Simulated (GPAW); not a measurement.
Li2HN (R3m), treated twice.

The structure is trigonal, space group R3m (No. 160). The conventional cell has a = 3.603 Å, b = 3.603 Å, c = 9.097 Å, α = 90.00°, β = 90.00°, γ = 120.00°. Li has 1 H at 1.76 Å and 3 N at 2.09 Å nearest. Nearest to Li lie 4 N at 2.07 to 2.29 Å and 3 H at 2.08 Å. Nearest to H lie 1 N at 1.03 Å and 4 Li at 1.76 to 2.08 Å. N has 1 H at 1.03 Å and 7 Li at 2.07 to 2.29 Å nearest. Farther neighbours and most contacts between anions are not listed.

```
Li H N
1.0
     1.80155    1.04013    3.03234
    -1.80155    1.04013    3.03234
     0.00000   -2.08025    3.03234
Li H N
2 1 1
Direct
  0.28221 0.28221 0.28221
  0.74725 0.74725 0.74725
  0.08852 0.08852 0.08852
  0.97503 0.97503 0.97503
```

The cell and positions are those that the Materials Project relaxed with its own functionals (PBE, PBE+U or r2SCAN), kept fixed.

The first (GPAW, G0W0 on LDA, PAW, 4×4×4 mesh, 101 bands, screening to 120 eV, Godby-Needs plasmon pole) moved the gap on the mesh from 2.42 eV to 4.14 eV.

Q: What gap does the second give (GPAW, one-shot HSE06 on LDA, PAW, 4×4×4 mesh, static)?

3.84 eV, that is −0.31 eV from the first. A hybrid holds a fixed share of exchange, and no screening is computed.

The 4×4×4 mesh is coarse for this cell, which bears on the long-range parts of exchange and screening.

Wall times in the study that this comes from, which may hold more runs than are used here (GPAW, Li2HN, 4 atoms, cutoff 600 eV), all on 4 MPI ranks of Arm Neoverse V2, shared host:

| run | level | k-mesh | bands | screening cutoff | frequencies | wall time |
| --- | --- | --- | --- | --- | --- | --- |
| SCF | LDA | 8×8×8 | – | – | – | 6.5 s |
| states at fixed density | LDA | 4×4×4 | 228 | – | – | 9.8 s |
| G0W0 | LDA | 4×4×4 | 101 | 120 eV | plasmon pole | 18 s |
| hybrid levels | HSE06 on LDA | 4×4×4 | – | – | – | 2.4 s |

Each time is that of one step. Some steps read the files of earlier runs, which need not all be listed here.

[Paths, hosts, dates, memory and timing lines, banners, echoed tables and standing remarks are left out of the program output.]

[Logs are printed without paths, hosts, clocks, repeated set-up lines and the standing remarks that a program may print on its own settings, such as how far it seeks lower states.]

[Runs of the session that timed out or met a known fault of the program may be left out.]

[Hosts, paths, dates, database ids (printed as entryN), source tags and the programs' standing remarks are cut or masked in the printed files.]
